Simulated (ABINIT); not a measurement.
# Beyond one shot: MgO (P6_3mc)

How far does self-consistency move the gap of MgO (P6_3mc)?

Main program and level: ABINIT 10.8.3; PBEsol and many-body steps on it, plane waves.

This is a report of a sequence of runs, with most program output left out.

### Step 1. The structure

It takes space group P6_3mc (No. 186, hexagonal). Conventional cell: a = 3.308 Å, b = 3.308 Å, c = 4.983 Å, α = 90.00°, β = 90.00°, γ = 120.00°. Nearest to Mg lie 4 O at 1.97 to 1.99 Å. Nearest to O lie 4 Mg at 1.97 to 1.99 Å. Farther neighbours and most contacts between anions are not listed.

The cell and positions are those that the Materials Project relaxed with its own functionals (PBE, PBE+U or r2SCAN), kept fixed. This is not the form that MgO usually takes at ambient conditions.

### Step 2. Empty states on the mesh, 3×3×2 mesh, 79 bands

This step: ABINIT 10.8.3; DFT, PBEsol, plane waves, norm-conserving pseudopotentials.

The sums over transitions need many empty states on a uniform mesh; this step solves for them.

run.abi reads:

```
acell 3*1.0 Angstrom
rprim 
  3.307786986490 0.000000000027 0.000000000000
  -1.653893493269 2.864627560595 0.000000000000
  0.000000000000 0.000000000000 4.982881670000
ntypat 2
znucl 12 8
natom 4
typat 1 1 2 2
xred 
  0.333333333333 0.666666666667 0.002159740000
  0.666666666667 0.333333333333 0.502159740000
  0.333333333333 0.666666666667 0.402440260000
  0.666666666667 0.333333333333 0.902440260000
pp_dirpath "pseudos"
pseudos "Mg.upf, O.upf"
ecut 38
ngkpt 3 3 2
nshiftk 1
shiftk 0 0 0
kptopt 1
chksymbreak 0
iscf -2
irdden 1
istwfk *1
nband 79
nbdbuf 6
tolwfr 1e-09
nstep 60
prtvol 0
indata_prefix "in"
outdata_prefix "out"
tmpdata_prefix "tmp"
```

On the command line:

```bash
$ OMP_NUM_THREADS=1 mpirun -n 4 abinit run.abi > log
```

The job ended after 13 s (4 MPI ranks of Arm Neoverse V1, shared host; peak memory 0.28 GiB).

This step gave:

| Quantity | Value |
| --- | --- |
| gap | 3.365 eV |
| k of the valence top | 0, 0, 0 |
| k of the conduction bottom | 0, 0, 0 |
| least direct gap | 3.365 eV |
| k points computed | 6 |
| lowest point of the top converged band, above the valence top | 59.8659 eV |

On this mesh the gap is 3.365 eV.

The density comes from a self-consistent run that is not shown.

### Step 3. Screening, 3×3×2 mesh, 73 bands, screening to 130.6 eV

The RPA dielectric matrix is built and inverted for each q.

This step: RPA screening on PBEsol, plane waves, norm-conserving pseudopotentials.

run.abi: that of step 2 with these lines changed.

```diff
@@ -22,10 +22,11 @@
 chksymbreak 0
-iscf -2
-irdden 1
 istwfk *1
-nband 79
-nbdbuf 6
-tolwfr 1e-09
-nstep 60
-prtvol 0
+occopt 1
+irdwfk 1
+optdriver 3
+nband 73
+ecuteps 4.8
+inclvkb 2
+awtr 1
+symchi 1
 indata_prefix "in"
```

Wall time 8.7 s (4 MPI ranks); peak memory 0.54 GiB.

This step gave:

| Item | Value |
| --- | --- |
| ε∞ with local fields, on this mesh, along the program's q direction | 3.159 |
| the same without local fields | 3.392 |
| plasma frequency | 30.57 eV |
| plane waves in the screening matrix | 159 |

Local fields lower ε∞ by 7 %. On a Γ-centred mesh this coarse the value itself is usually too large, while a short band sum pulls it down.

### Step 4. G0W0

The self-energy is evaluated for the states that the input lists, and the levels follow from it, in one-shot runs by the linearised quasiparticle equation.

This step: G0W0 on PBEsol, plane waves, norm-conserving pseudopotentials.

run.abi: that of step 3 with these lines changed.

```diff
@@ -25,8 +25,15 @@
 irdwfk 1
-optdriver 3
+optdriver 4
 nband 73
+gwcalctyp 0
+ecutsigx 38
+symsigma 1
+nkptgw 1
+kptgw 
+  0.0000000000 0.0000000000 0.0000000000
+bdgw 
+  14 18
 ecuteps 4.8
-inclvkb 2
-awtr 1
-symchi 1
+irdscr 1
+ppmodel 1
 indata_prefix "in"
```

Wall time 3.1 s (4 MPI ranks); peak memory 0.31 GiB; 12 s of CPU time.

Numbers from this step:

* G0W0 gap on the points computed: 5.309 eV
* starting gap on the mesh: 3.365 eV
* k of the valence top: 0, 0, 0
* k of the conduction bottom: 0, 0, 0
* Z at the valence top: 0.792
* Z at the conduction bottom: 0.853
* least direct G0W0 gap on the computed points: 5.309 eV

The gap on the mesh goes from 3.36 eV to 5.31 eV, a correction of +1.94 eV.

### Step 5. evGW0, cycle 1

This step: evGW0 on PBEsol, plane waves, norm-conserving pseudopotentials.

run.abi: that of step 4 with these lines changed.

```diff
@@ -27,10 +27,20 @@
 nband 73
-gwcalctyp 0
+gwcalctyp 10
 ecutsigx 38
 symsigma 1
-nkptgw 1
+nkptgw 6
 kptgw 
   0.0000000000 0.0000000000 0.0000000000
+  0.3333333333 0.0000000000 0.0000000000
+  0.3333333333 0.3333333333 0.0000000000
+  0.0000000000 0.0000000000 0.5000000000
+  0.3333333333 0.0000000000 0.5000000000
+  0.3333333333 0.3333333333 0.5000000000
 bdgw 
-  14 18
+  11 30
+  11 30
+  11 30
+  11 30
+  11 30
+  11 30
 ecuteps 4.8
```

Wall time 34 s (4 MPI ranks); peak memory 0.92 GiB; 2.3 min of CPU time.

Numbers from this step:

* quasiparticle gap on the mesh: 5.722 eV
* gap of the density functional on the mesh: 3.365 eV
* k of the valence top: 0, 0, 0
* k of the conduction bottom: 0, 0, 0
* Z at the valence top: 0.792
* Z at the conduction bottom: 0.853
* least direct quasiparticle gap on the computed points: 5.722 eV

Against G0W0 in ABINIT (3×3×2 mesh, 73 bands, screening to 130.6 eV, Godby-Needs plasmon pole), the gap moves by +0.413 eV. This first cycle still uses the starting levels; it takes the full correction, at all points of the mesh, and its linearised value is 5.309 eV.

### Step 6. evGW0, cycle 2

The corrected levels of the last cycle go back in.

run.abi: that of step 5 with these lines changed.

```diff
@@ -48,2 +48,3 @@
 ppmodel 1
+irdqps 1
 indata_prefix "in"
```

It took 34 s on 4 MPI ranks; peak memory 0.92 GiB; 2.3 min of CPU time.

Numbers from this step:

- quasiparticle gap on the mesh: 5.654 eV
- gap of the density functional on the mesh: 3.365 eV
- k of the valence top: 0, 0, 0
- k of the conduction bottom: 0, 0, 0
- least direct quasiparticle gap on the computed points: 5.654 eV

Against the cycle before, the gap moves by −0.068 eV.

### Step 7. evGW0, cycle 3

run.abi is that of step 6.

The job ended after 34 s (4 MPI ranks; peak memory 0.92 GiB; 2.3 min of CPU time).

Numbers from this step:

| Quantity | Value |
| --- | --- |
| quasiparticle gap on the mesh | 5.649 eV |
| gap of the density functional on the mesh | 3.365 eV |
| k of the valence top | 0, 0, 0 |
| k of the conduction bottom | 0, 0, 0 |
| least direct quasiparticle gap on the computed points | 5.649 eV |

Against the cycle before, the gap moves by −0.005 eV.

### Step 8. Screening, 3×3×2 mesh, 73 bands, screening to 130.6 eV

This step: RPA screening on PBEsol, plane waves, norm-conserving pseudopotentials.

run.abi reads:

```
acell 3*1.0 Angstrom
rprim 
  3.307786986490 0.000000000027 0.000000000000
  -1.653893493269 2.864627560595 0.000000000000
  0.000000000000 0.000000000000 4.982881670000
ntypat 2
znucl 12 8
natom 4
typat 1 1 2 2
xred 
  0.333333333333 0.666666666667 0.002159740000
  0.666666666667 0.333333333333 0.502159740000
  0.333333333333 0.666666666667 0.402440260000
  0.666666666667 0.333333333333 0.902440260000
pp_dirpath "pseudos"
pseudos "Mg.upf, O.upf"
ecut 38
ngkpt 3 3 2
nshiftk 1
shiftk 0 0 0
kptopt 1
chksymbreak 0
istwfk *1
occopt 1
irdwfk 1
optdriver 3
nband 73
ecuteps 4.8
inclvkb 2
awtr 1
symchi 1
gwcalctyp 10
mbpt_sciss 2.700 eV
nqptdm 1
qptdm 
  0 0 0
indata_prefix "in"
outdata_prefix "out"
tmpdata_prefix "tmp"
```

Elapsed: 4.4 s, on 4 MPI ranks; peak memory 0.46 GiB; 17 s of CPU time.

This step gave:

```yaml
eps_infinity_with_local_fields_on_this_mesh_along_the_program_s_q_direction: 2.639
the_same_without_local_fields: 2.801
plasma_frequency: 30.57 eV
plane_waves_in_the_screening_matrix: 159
```

This screening uses the functional's bands under a rigid shift, the mean opening of the cycle before.

### Step 9. Screening, 3×3×2 mesh, 73 bands, screening to 130.6 eV

This step: RPA screening on PBEsol from quasiparticle energies, plane waves, norm-conserving pseudopotentials.

run.abi: that of step 8 with these lines changed.

```diff
@@ -31,7 +31,11 @@
 symchi 1
+irdqps 1
 gwcalctyp 10
-mbpt_sciss 2.700 eV
-nqptdm 1
+nqptdm 5
 qptdm 
-  0 0 0
+  0.3333333333 0.0000000000 0.0000000000
+  0.3333333333 0.3333333333 0.0000000000
+  0.0000000000 0.0000000000 0.5000000000
+  0.3333333333 0.0000000000 0.5000000000
+  0.3333333333 0.3333333333 0.5000000000
 indata_prefix "in"
```

mrgscr.stdin reads:

```
2
merged
q0_SCR
out_SCR
1
```

On the command line:

```bash
$ OMP_NUM_THREADS=1 mpirun -n 4 abinit run.abi > log; mrgscr < mrgscr.stdin
```

Wall time 6.4 s (4 MPI ranks); peak memory 0.52 GiB.

Numbers from this step:

```
plasma frequency                    : 30.57 eV
plane waves in the screening matrix : 159
```

This screening reads the quasiparticle levels of the cycle before.

### Step 10. evGW, cycle 1

This step: evGW on PBEsol, plane waves, norm-conserving pseudopotentials.

run.abi: that of step 9 with these lines changed.

```diff
@@ -25,12 +25,10 @@
 irdwfk 1
-optdriver 3
+optdriver 4
 nband 73
-ecuteps 4.8
-inclvkb 2
-awtr 1
-symchi 1
-irdqps 1
 gwcalctyp 10
-nqptdm 5
-qptdm 
+ecutsigx 38
+symsigma 1
+nkptgw 6
+kptgw 
+  0.0000000000 0.0000000000 0.0000000000
   0.3333333333 0.0000000000 0.0000000000
@@ -40,2 +38,13 @@
   0.3333333333 0.3333333333 0.5000000000
+bdgw 
+  11 30
+  11 30
+  11 30
+  11 30
+  11 30
+  11 30
+ecuteps 4.8
+irdscr 1
+ppmodel 1
+irdqps 1
 indata_prefix "in"
```

On the command line:

```bash
$ OMP_NUM_THREADS=1 mpirun -n 4 abinit run.abi > log
```

Elapsed: 34 s, on 4 MPI ranks; peak memory 0.92 GiB; 2.3 min of CPU time.

Numbers from this step:

| Property | Result |
| --- | --- |
| quasiparticle gap on the mesh | 6.285 eV |
| gap of the density functional on the mesh | 3.365 eV |
| k of the valence top | 0, 0, 0 |
| k of the conduction bottom | 0, 0, 0 |
| least direct quasiparticle gap on the computed points | 6.285 eV |

Against G0W0 in ABINIT (3×3×2 mesh, 73 bands, screening to 130.6 eV, Godby-Needs plasmon pole), the gap moves by +0.976 eV.

### Step 11. Screening, 3×3×2 mesh, 73 bands, screening to 130.6 eV

This step: RPA screening on PBEsol, plane waves, norm-conserving pseudopotentials.

run.abi reads:

```
acell 3*1.0 Angstrom
rprim 
  3.307786986490 0.000000000027 0.000000000000
  -1.653893493269 2.864627560595 0.000000000000
  0.000000000000 0.000000000000 4.982881670000
ntypat 2
znucl 12 8
natom 4
typat 1 1 2 2
xred 
  0.333333333333 0.666666666667 0.002159740000
  0.666666666667 0.333333333333 0.502159740000
  0.333333333333 0.666666666667 0.402440260000
  0.666666666667 0.333333333333 0.902440260000
pp_dirpath "pseudos"
pseudos "Mg.upf, O.upf"
ecut 38
ngkpt 3 3 2
nshiftk 1
shiftk 0 0 0
kptopt 1
chksymbreak 0
istwfk *1
occopt 1
irdwfk 1
optdriver 3
nband 73
ecuteps 4.8
inclvkb 2
awtr 1
symchi 1
gwcalctyp 10
mbpt_sciss 3.384 eV
nqptdm 1
qptdm 
  0 0 0
indata_prefix "in"
outdata_prefix "out"
tmpdata_prefix "tmp"
```

The job ended after 4.4 s (4 MPI ranks; peak memory 0.46 GiB; 17 s of CPU time).

Numbers from this step:

```yaml
eps_infinity_with_local_fields_on_this_mesh_along_the_program_s_q_direction: 2.552
the_same_without_local_fields: 2.702
plasma_frequency: 30.57 eV
plane_waves_in_the_screening_matrix: 159
```

This screening uses the functional's bands under a rigid shift, the mean opening of the cycle before.

### Step 12. Screening, 3×3×2 mesh, 73 bands, screening to 130.6 eV

This step: RPA screening on PBEsol from quasiparticle energies, plane waves, norm-conserving pseudopotentials.

run.abi: that of step 11 with these lines changed.

```diff
@@ -31,7 +31,11 @@
 symchi 1
+irdqps 1
 gwcalctyp 10
-mbpt_sciss 3.384 eV
-nqptdm 1
+nqptdm 5
 qptdm 
-  0 0 0
+  0.3333333333 0.0000000000 0.0000000000
+  0.3333333333 0.3333333333 0.0000000000
+  0.0000000000 0.0000000000 0.5000000000
+  0.3333333333 0.0000000000 0.5000000000
+  0.3333333333 0.3333333333 0.5000000000
 indata_prefix "in"
```

mrgscr.stdin is that of step 9.

On the command line:

```bash
$ OMP_NUM_THREADS=1 mpirun -n 4 abinit run.abi > log; mrgscr < mrgscr.stdin
```

Elapsed: 6.5 s, on 4 MPI ranks; peak memory 0.52 GiB; 26 s of CPU time.

Numbers from this step:

```
plasma frequency                    : 30.57 eV
plane waves in the screening matrix : 159
```

This screening reads the quasiparticle levels of the cycle before.

### Step 13. evGW, cycle 2

This step: evGW on PBEsol, plane waves, norm-conserving pseudopotentials.

run.abi: that of step 12 with these lines changed.

```diff
@@ -25,12 +25,10 @@
 irdwfk 1
-optdriver 3
+optdriver 4
 nband 73
-ecuteps 4.8
-inclvkb 2
-awtr 1
-symchi 1
-irdqps 1
 gwcalctyp 10
-nqptdm 5
-qptdm 
+ecutsigx 38
+symsigma 1
+nkptgw 6
+kptgw 
+  0.0000000000 0.0000000000 0.0000000000
   0.3333333333 0.0000000000 0.0000000000
@@ -40,2 +38,13 @@
   0.3333333333 0.3333333333 0.5000000000
+bdgw 
+  11 30
+  11 30
+  11 30
+  11 30
+  11 30
+  11 30
+ecuteps 4.8
+irdscr 1
+ppmodel 1
+irdqps 1
 indata_prefix "in"
```

On the command line:

```bash
$ OMP_NUM_THREADS=1 mpirun -n 4 abinit run.abi > log
```

Wall time 34 s (4 MPI ranks); peak memory 0.92 GiB; 2.3 min of CPU time.

This step gave:

```yaml
quasiparticle_gap_on_the_mesh: 6.394 eV
gap_of_the_density_functional_on_the_mesh: 3.365 eV
k_of_the_valence_top: 0, 0, 0
k_of_the_conduction_bottom: 0, 0, 0
least_direct_quasiparticle_gap_on_the_computed_points: 6.394 eV
```

Against the cycle before, the gap moves by +0.109 eV.

### Step 14. Screening, 3×3×2 mesh, 73 bands, screening to 130.6 eV

This step: RPA screening on PBEsol, plane waves, norm-conserving pseudopotentials.

run.abi reads:

```
acell 3*1.0 Angstrom
rprim 
  3.307786986490 0.000000000027 0.000000000000
  -1.653893493269 2.864627560595 0.000000000000
  0.000000000000 0.000000000000 4.982881670000
ntypat 2
znucl 12 8
natom 4
typat 1 1 2 2
xred 
  0.333333333333 0.666666666667 0.002159740000
  0.666666666667 0.333333333333 0.502159740000
  0.333333333333 0.666666666667 0.402440260000
  0.666666666667 0.333333333333 0.902440260000
pp_dirpath "pseudos"
pseudos "Mg.upf, O.upf"
ecut 38
ngkpt 3 3 2
nshiftk 1
shiftk 0 0 0
kptopt 1
chksymbreak 0
istwfk *1
occopt 1
irdwfk 1
optdriver 3
nband 73
ecuteps 4.8
inclvkb 2
awtr 1
symchi 1
gwcalctyp 10
mbpt_sciss 3.497 eV
nqptdm 1
qptdm 
  0 0 0
indata_prefix "in"
outdata_prefix "out"
tmpdata_prefix "tmp"
```

Elapsed: 4.5 s, on 4 MPI ranks; peak memory 0.46 GiB.

This step gave:

* ε∞ with local fields, on this mesh, along the program's q direction: 2.538
* the same without local fields: 2.687
* plasma frequency: 30.57 eV
* plane waves in the screening matrix: 159

This screening uses the functional's bands under a rigid shift, the mean opening of the cycle before.

### Step 15. Screening, 3×3×2 mesh, 73 bands, screening to 130.6 eV

This step: RPA screening on PBEsol from quasiparticle energies, plane waves, norm-conserving pseudopotentials.

run.abi: that of step 14 with these lines changed.

```diff
@@ -31,7 +31,11 @@
 symchi 1
+irdqps 1
 gwcalctyp 10
-mbpt_sciss 3.497 eV
-nqptdm 1
+nqptdm 5
 qptdm 
-  0 0 0
+  0.3333333333 0.0000000000 0.0000000000
+  0.3333333333 0.3333333333 0.0000000000
+  0.0000000000 0.0000000000 0.5000000000
+  0.3333333333 0.0000000000 0.5000000000
+  0.3333333333 0.3333333333 0.5000000000
 indata_prefix "in"
```

mrgscr.stdin is that of step 12.

On the command line:

```bash
$ OMP_NUM_THREADS=1 mpirun -n 4 abinit run.abi > log; mrgscr < mrgscr.stdin
```

Elapsed: 6.6 s, on 4 MPI ranks; peak memory 0.52 GiB; 26 s of CPU time.

This step gave:

| Item | Value |
| --- | --- |
| plasma frequency | 30.57 eV |
| plane waves in the screening matrix | 159 |

This screening reads the quasiparticle levels of the cycle before.

[end of part 1 of 2]

[Paths, hosts, dates, memory and timing lines, banners, echoed tables and standing remarks are left out of the program output.]

[Logs are printed without paths, hosts, clocks, repeated set-up lines and the standing remarks that a program may print on its own settings, such as how far it seeks lower states.]

[Runs of the session that timed out or met a known fault of the program may be left out.]

[Hosts, paths, dates, database ids (printed as entryN), source tags and the programs' standing remarks are cut or masked in the printed files.]

[G0W0 gaps are taken among the corrected bands and points alone; a level outside them can change the order at an edge.]

[Where the unnamed code stands beside ABINIT at settings called matched, ABINIT's density can come from a denser mesh and the files from another edition; pairs whose starting gaps differed by over 0.03 eV were left out, so agreement reads better than it is.]
